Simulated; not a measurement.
# Cost against accuracy in the optics of TiO2 (Rutile), part 2 of 2

How far do the settings move the optical read-outs of TiO2 (Rutile)?

unnamed code; DFT, PBE, plane-wave PAW, default files, scalar-relativistic, independent-particle optical response without local fields.

So far, electronic dielectric constant ε∞, mean over x, y and z (by symmetry where fewer were run): step 2 (spectrum) 7.99.

## (6) Static response with local fields, r2SCAN

Perturbation theory gives the static response with local fields and the functional's kernel, and it needs no empty bands.

This step: DFT, r2SCAN, plane-wave PAW, default files, scalar-relativistic, static field response by perturbation theory with local fields (unnamed code).

Input file input.yaml:

```yaml
crystal:
  lattice:
    - [4.5922, 0.0, 0.0]
    - [0.0, 4.5922, 0.0]
    - [0.0, 0.0, 2.9574]
  atoms:
    - { symbol: Ti, position: [0.5, 0.5, 0.5] }
    - { symbol: Ti, position: [0.0, 0.0, 0.0] }
    - { symbol: O, position: [0.80496, 0.19504, 0.5] }
    - { symbol: O, position: [0.69504, 0.69504, 0.0] }
    - { symbol: O, position: [0.19504, 0.80496, 0.5] }
    - { symbol: O, position: [0.30496, 0.30496, 0.0] }
kpoints:
  mp_grid: { grid: [5, 5, 8] }
scf:
  occupations: { method: fixed }
hamiltonian:
  xc: r2scan
  pseudopotentials: { kind: paw }
dielectric: {}
```

Launch:

```console
$ dft run input.yaml --threads 4 --pin off --max-ram 8192MiB --backend cpu --events-out ev --progress --plain --runs-dir out
```

Numbers of over 12 decimals in the logs are rounded to 6 here.

Log:

```text
[...]
Crystal: 6 atoms, lattice volume = 62.367 Å³
Basis set: ecut = 500 eV, 1559 PW (Γ), exchange–correlation on 144×144×96 points (64 copies of the dense FFT grid, shifted against one another)
Bands: 30, of which v1, the nominal top of the filled ones, is band 24 counted from 1 (23 counted from 0)
[...]
k-points: 63 of 200 (irreducible under 2 space group operations, time reversal used)
[...]
SCF 1 converged in 9 iterations: F = -7292.577449 eV  dr2 = 4.11e-11
[...]
DFPT response loops at Γ: preconditioner auto → Resta (q_TF=auto, 2.612 Å⁻¹)  ε∞=5.2 (no band partly filled); β = 1.00, the filter's whole step (`scf.mixing.beta` (0.50) is not read by the response loops at its default; to damp them type it under 1.00, their step now; it binds the ground state too); Broyden in place of MSR1
[...]
Bands: 25, of which v1, the nominal top of the filled ones, is band 24 counted from 1 (23 counted from 0)
k-points: 24 of 288
[...]
SCF 1 converged in 4 iterations: F = -7292.549774 eV  dr2 = 1.09e-8
[...]
SCF converged after 9 iterations
Free energy (F): -7292.577449 eV
[...]
Fermi energy:    8.819372 eV
[...]
ε∞ (high-frequency dielectric tensor):
[...]
solved inside a basis spanned on kpoints, on 6×6×8 k-points, its susceptibility summed on 8×8×12: ε∞ is read to err by 2.5e-2, Z* by 3.3e-2 e (field_mesh: kpoints solves on kpoints); Z* is corrected for what the basis lacks
```

It took 94 s on 4 threads of Arm Neoverse N1, shared host; peak memory 1.2 GiB; 6 min of CPU time.

This step gave:

| Item | Value |
| --- | --- |
| electronic dielectric constant ε∞, mean over x, y and z (by symmetry where fewer were run) | 6.994 |

ε∞ with local fields:

```
6.58 0.00 0.00
0.00 6.58 0.00
0.00 0.00 7.83
```

Diagonal elements. Born, by row:

```
atom  Z*xx (e)  Z*yy (e)  Z*zz (e)
 Ti1     6.152     6.152     7.496
 Ti2     6.152     6.152     7.496
  O3    -3.076    -3.076    -3.748
  O4    -3.076    -3.076    -3.748
  O5    -3.076    -3.076    -3.748
  O6    -3.076    -3.076    -3.748
```

The principal values of the ε∞ with local fields are 6.58, 6.58 and 7.83.

## (7) Hybrid HSE06

With a share of exact exchange the empty bands move up; the electron-hole attraction is still left out at this level.

This step: DFT, HSE06, plane-wave PAW, default files, scalar-relativistic, independent-particle optical response without local fields (unnamed code).

Changes to input.yaml since step 6:

```diff
@@ -13,8 +13,15 @@
 kpoints:
-  mp_grid: { grid: [5, 5, 8] }
+  mp_grid: { grid: [4, 4, 6] }
 scf:
   occupations: { method: fixed }
+  n_extra_bands: 20
 hamiltonian:
-  xc: r2scan
+  xc: hse06
   pseudopotentials: { kind: paw }
-dielectric: {}
+output:
+  optics:
+    e_range: [0, 15]
+    de: 0.05
+    sigma: 0.2
+    nscf_kmesh: { grid: [6, 6, 8] }
+    bands: scf
```

Log:

```text
scf.n_extra_bands = 20 over 24 filled bands (N_el = 48.0): the run solves 44 bands
Engine: dft, aarch64-unknown-linux-gnu
Pseudopotentials: kind: paw
Pseudopotential: Ti, paw, valence charge 12, recommended cutoff 420 eV (normal), Ti.paw
Pseudopotential: O, paw, valence charge 6, recommended cutoff 420 eV (normal), O.paw
Functional definition: HSE06
  parameter a = 0.25
  parameter omega = 0.11/bohr
  exchange = pbe_x - a*pbe_x_sr(omega) + a*exact_x_sr(omega)
  correlation = pbe_c
davidson cushion auto → on  (no smearing: the cushion is to keep the highest requested band from converging to the state above it; pin scf.eigensolver.cushion to override)
Crystal: 6 atoms, lattice volume = 62.367 Å³
Basis set: ecut = 420 eV, 1217 PW (Γ)
Bands: 44, of which v1, the nominal top of the filled ones, is band 24 counted from 1 (23 counted from 0)
Symmetry: 16 space group operations
Space group: P42/mnm (ITA 136), of the structure as read, at distance tolerance 4.0e-5 Å
k-points: 24 of 96
Non-local potential: Ti, projectors of the file, l = 0: 3, l = 1: 2, l = 2: 3, l = 3: 1
Non-local potential: O, projectors of the file, l = 0: 2, l = 1: 2, l = 2: 1
PAW form: soft (Blöchl's): semilocal exchange-correlation on the pseudo side does not see the compensation charge
PAW frozen core: Ti, regenerated for the run's functional, and the local potential with it (the file was generated under x = pbe(κ = 0.804, μ = 0.219515), c = pbe(β = 0.066725))
PAW frozen core: O, regenerated for the run's functional, and the local potential with it (the file was generated under x = pbe(κ = 0.804, μ = 0.219515), c = pbe(β = 0.066725))
PAW one-centre angular grid: Ti, 590 points (default); XC on 64 Gauss nodes
PAW one-centre angular grid: O, 110 points (default); XC on 96 Gauss nodes
Initial density: superposition of atomic densities (neutral atoms: chi_scale 0, normalization atom), corrected by the library's trained network
Initial wavefunctions: pseudopotential atomic-orbital guess
Functional: x = pbe(κ = 0.804, μ = 0.219515), c = pbe(β = 0.066725), warm-up for x = pbe(κ = 0.804, μ = 0.219515) + 0.25 (exact − pbe) at short range (hse, ω = 0.207870 Å⁻¹), c = pbe(β = 0.066725); HSE06 as pw.x's `hse` composes it (authors' and Libxc's form: `xc: wpbeh`)
SCF iter   1: F=—  HF=-7277.286776 eV  |F-HF|=—  |Δ(HF+E_count)|=         —  Δρ=2.11e-3  dr2=1.44e-3  ethr=1.77e-3  ⟨swp⟩=8.2  Hψ=4927  notcnv=0
preconditioner: auto → none  [insulator: Δε(μ)=1.881 eV  Ē_g=16.300 eV  n_scr=18 (ndim 8)  ℏωp=26.6 eV  f_vac=0.017]
SCF iter   2: F=—  HF=-7277.288103 eV  |F-HF|=—  |Δ(HF+E_count)|=   1.33e-3  Δρ=1.84e-3  dr2=1.62e-3  ethr=3.00e-6  ⟨swp⟩=4.5  Hψ=3403  notcnv=0
SCF iter   3: F=—  HF=-7277.288133 eV  |F-HF|=—  |Δ(HF+E_count)|=   2.94e-5  Δρ=1.03e-3  dr2=5.80e-4  ethr=3.00e-6  ⟨swp⟩=3.0  Hψ=2497  notcnv=0
[...]
SCF iter   6: F=—  HF=-7275.824946 eV  |F-HF|=—  |Δ(HF+E_count)|=   5.32e-4  Δρ=4.20e-4  dr2=5.23e-5  ethr=3.36e-7  ⟨swp⟩=3.0  Hψ=2636  notcnv=0
[...]
SCF 2 stopped early in 7 iterations: F = -7275.824934 eV  dr2 = 6.10e-6
  greatest PAW one-centre occupation: 1.000 electrons in one spin orbital (limit 2), on the Ti atom at site 1 (counted from 0), in its partial waves of l = 0
hybrid outer 1: dexx = +4.707e-2 eV, tail = 1.24e-4 eV
Exchange kernel: α = 0.2500, screened, ω = 0.2079 Å⁻¹, Wigner–Seitz truncation, v(0) = 1042.6774 eV·Å³, q-mesh 4×4×6, nearest image of the exchange supercell L = 17.74 Å, pair-density grid 30×30×20, without the augmentation charges, whose exchange is taken in its separable form by FFT convolution over the k-point mesh (sized by the pseudopotential files, 32×32×20 at the most), smooth part of the exact exchange by density-matrix convolution
Frozen-core exchange: fock
[...]
preconditioner: auto → none  [insulator: Δε(μ)=3.396 eV  Ē_g=18.653 eV  n_scr=18 (ndim 8)  ℏωp=26.6 eV  f_vac=0.020]
SCF iter   2: F=—  HF=-7275.823459 eV  |F-HF|=—  |Δ(HF+E_count)|=   3.30e-6  Δρ=4.30e-5  dr2=1.01e-6  ethr=3.68e-9  ⟨swp⟩=4.0  Hψ=3513  notcnv=0
iter 3 solved again at ethr=7.70e-11 eV; its pass at ethr=1.81e-9 eV (dr2=3.70e-8 eV) is discarded
SCF iter   3: F=—  HF=-7275.823459 eV  |F-HF|=—  |Δ(HF+E_count)|=   5.86e-8  Δρ=1.65e-5  dr2=5.18e-8  ethr=7.70e-11  ⟨swp⟩=3.0  Hψ=4900  notcnv=0
SCF iter   4: F=—  HF=-7275.823459 eV  |F-HF|=—  |Δ(HF+E_count)|=   1.28e-7  Δρ=3.84e-6  dr2=1.37e-8  ethr=7.70e-11  ⟨swp⟩=3.5  Hψ=3103  notcnv=0  defer=5
SCF iter   5: F=-7275.823459 eV  HF=-7275.823459 eV  |F-HF|=9.09e-13  |Δ(HF+E_count)|=   2.63e-9  Δρ=1.39e-7  dr2=1.98e-10  ethr=2.28e-11  ⟨swp⟩=3.0  Hψ=2461  notcnv=0
SCF 3 stopped early in 5 iterations: F = -7275.823459 eV  dr2 = 1.98e-10
hybrid outer 2: dexx = +2.438e-6 eV, tail = 4.02e-8 eV, Δε = 2.57e-3 eV (about 4.89e-5 eV left of the loop's levels)
Exchange kernel: α = 0.2500, screened, ω = 0.2079 Å⁻¹, Wigner–Seitz truncation, v(0) = 1042.6774 eV·Å³, q-mesh 4×4×6, nearest image of the exchange supercell L = 17.74 Å, pair-density grid 30×30×20, without the augmentation charges, whose exchange is taken in its separable form by FFT convolution over the k-point mesh (sized by the pseudopotential files, 32×32×20 at the most), smooth part of the exact exchange by density-matrix convolution
Frozen-core exchange: fock
SCF iter   1: F=—  HF=-7275.823459 eV  |F-HF|=—  |Δ(HF+E_count)|=         —  Δρ=2.64e-6  dr2=4.04e-9  ethr=4.19e-10  ⟨swp⟩=2.8  Hψ=2354  notcnv=0
iter 2 solved again at ethr=1.00e-12 eV; its pass at ethr=7.14e-12 eV (dr2=4.60e-11 eV) is discarded
SCF iter   2: F=—  HF=-7275.823459 eV  |F-HF|=—  |Δ(HF+E_count)|=  7.84e-10  Δρ=5.39e-7  dr2=2.62e-10  ethr=1.14e-12 (applied; sched 1.00e-12)  ⟨swp⟩=2.0  Hψ=5254  notcnv=0
SCF iter   3: F=—  HF=-7275.823459 eV  |F-HF|=—  |Δ(HF+E_count)|=   1.42e-9  Δρ=4.32e-7  dr2=1.49e-10  ethr=1.32e-12 (applied; sched 1.00e-12)  ⟨swp⟩=3.8  Hψ=2617  notcnv=0
SCF iter   4: F=-7275.823459 eV  HF=-7275.823459 eV  |F-HF|=9.09e-13  |Δ(HF+E_count)|=  3.91e-11  Δρ=3.75e-8  dr2=4.38e-12  ethr=1.14e-12 (applied; sched 1.00e-12)  ⟨swp⟩=2.0  Hψ=2328  notcnv=0
SCF 4 converged in 4 iterations: F = -7275.823459 eV  dr2 = 4.38e-12
hybrid outer 3: dexx = +1.458e-9 eV, tail = 2.19e-11 eV, Δε = 9.26e-5 eV (about 2.52e-6 eV left of the loop's levels)
NSCF: frozen V_eff on 50 k-points
```

Elapsed: 42 min, on 4 threads; peak memory 1.7 GiB.

Reading the cycles: dr2 is the Hartree energy of the density residual (eV), the measure of convergence; HF is the Harris–Foulkes estimate of the energy, which meets the free energy F at convergence.

The run was cut off at the time limit after its SCF cycle had converged; no result of it is taken.

## (8) The ladder

Missteps, static runs and runs along another axis are left out of this table.

Times are for 4 threads of Arm Neoverse N1, shared host. Results by setting:

```
no.                run  electronic dielectric constant ε∞, mean over x, y and z (by symmetry where fewer were run)  least direct gap on the mesh (eV)  absorption onset, first axis (α over 10⁴ cm⁻¹, or the direct gap if that lies higher) (eV)  main peak of Im epsilon, first axis (eV)  time  memory (GiB)
  1           spectrum                                                                                       7.986                              1.898                                                                                       2.366                                     2.985  57 s           1.2
  2  functional r2SCAN                                                                                       7.002                              2.231                                                                                       2.728                                     3.372  82 s           1.4
  3     functional LDA                                                                                       8.275                              1.812                                                                                       2.292                                     2.904  34 s           1.2
  4  functional PBEsol                                                                                       8.124                              1.863                                                                                       2.338                                     2.957  35 s           1.2
```

## (9) Outcome

* electronic dielectric constant ε∞, mean over x, y and z (by symmetry where fewer were run) (independent particles): 7.99
* absorption onset, first axis (α over 10⁴ cm⁻¹, or the direct gap if that lies higher): 2.37 eV
* main peak of Im epsilon, first axis: 2.99 eV
* centre of weight of the strongest loss peak in the window, first axis: 10.5 eV
* photocurrent from vertical transitions in a film 500 nm thick on a perfect mirror (two passes), AM1.5G, no front reflection, all carriers collected: 9.40 mA/cm²
* electronic dielectric constant ε∞, mean over x, y and z (by symmetry where fewer were run) (static response with local fields, r2SCAN): 6.99

**Reading.** ε∞ moves most in “functional r2SCAN” (-12 %), “functional LDA” (+4 %) and “functional PBEsol” (+2 %). The absorption coefficient passes 10⁴ cm⁻¹ only at 2.37 eV, 0.47 eV above the least direct gap: the lowest transitions are weak or forbidden for this polarisation, or few states take part. Across the runs of step 8 the electronic dielectric constant ε∞, mean over x, y and z (by symmetry where fewer were run) runs from 7.00 (functional r2SCAN) to 8.28 (functional LDA), while the wall time spans a factor of 2.4. In the base spectrum excitons and phonon-assisted transitions are missing, and so are local fields; PBE gaps are as a rule too small, which pulls the onset down and ε∞ up. In the base run ε includes the program's bounded estimate of what the bands above those summed add. Besides steps told in other documents, this task had 1 step that ran out of time; those not told in a step above aren't shown.

[Logs are printed without paths, hosts, clocks, repeated set-up lines and the standing remarks that a program may print on its own settings, such as how far it seeks lower states.]

[Hosts, paths, dates, database ids (printed as entryN), source tags and the programs' standing remarks are cut or masked in the printed files.]
